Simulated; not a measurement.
Computed results, one entry a study.

**Convergence of a linear-scaling basis for In2Si2O7 with scattered vacancies (77 atoms)**

The cell holds 77 atoms: 14 In, 14 Si and 49 O. Cell: a = 13.252 Å, b = 8.604 Å, c = 9.414 Å, α = 90.0°, β = 102.9°, γ = 90.0°. It derives from In2Si2O7 (C2/m, COD entry), repeated 2×1×2. C2/m (COD entry) In2Si2O7 (cell 6.626, 8.604, 4.707, 90, 102.9, 90), 2 x 1 x 2 conventional cells, 2 In, 2 Si, 7 O removed at random; not relaxed, displaced by a Gaussian of 0.02 A.

```yaml
method: Kohn-Sham DFT, PBE, PAW (set soft_2), plane waves (and 2 further levels or steps)
program: unnamed code
settings_of_one_run: cutoff 420 eV, 1×2×2 k-mesh, Gaussian occupations, smearing width 0.05 eV, threads 4, repeats 1×1×1
cost: 7 runs, 41 min in all on 4 threads of Arm Neoverse V2, shared host (the runs of this entry)
notes: 15 levels are partly filled, by over 2 % (on the run’s k-points): no clear gap opens at this level. Levels of broken or missing bonds inside a gap of the host would look the same. The geometry was built by rule, was displaced at random and isn’t relaxed at this level: its force components are 1.1 eV/Å r.m.s. The main run has no spin polarisation, so any moments at edges, vacancies or dangling bonds can’t form in it.
free_energy_per_atom: -1494.5083 eV/atom
density: 4.42 g/cm³
pressure: 3.719 GPa
r_m_s_force_component: 1.111 eV/Å
wall_time_of_the_7_dft_runs: 41 min
```

Against plane waves at 420 eV, the forces differ by 1.1 meV/Å (0.10 %) with support functions medium. At 77 atoms the fastest of the runs at a preset level, support functions medium, takes roughly 6.4 times the time of plane waves (whose run also made extra analyses, so the like-for-like ratio is larger), in 76 SCF cycles against 24.

[Logs are printed without paths, hosts, clocks, repeated set-up lines and the standing remarks that a program may print on its own settings, such as how far it seeks lower states.]

[Hosts, paths, dates, database ids (printed as entryN), source tags and the programs' standing remarks are cut or masked in the printed files.]
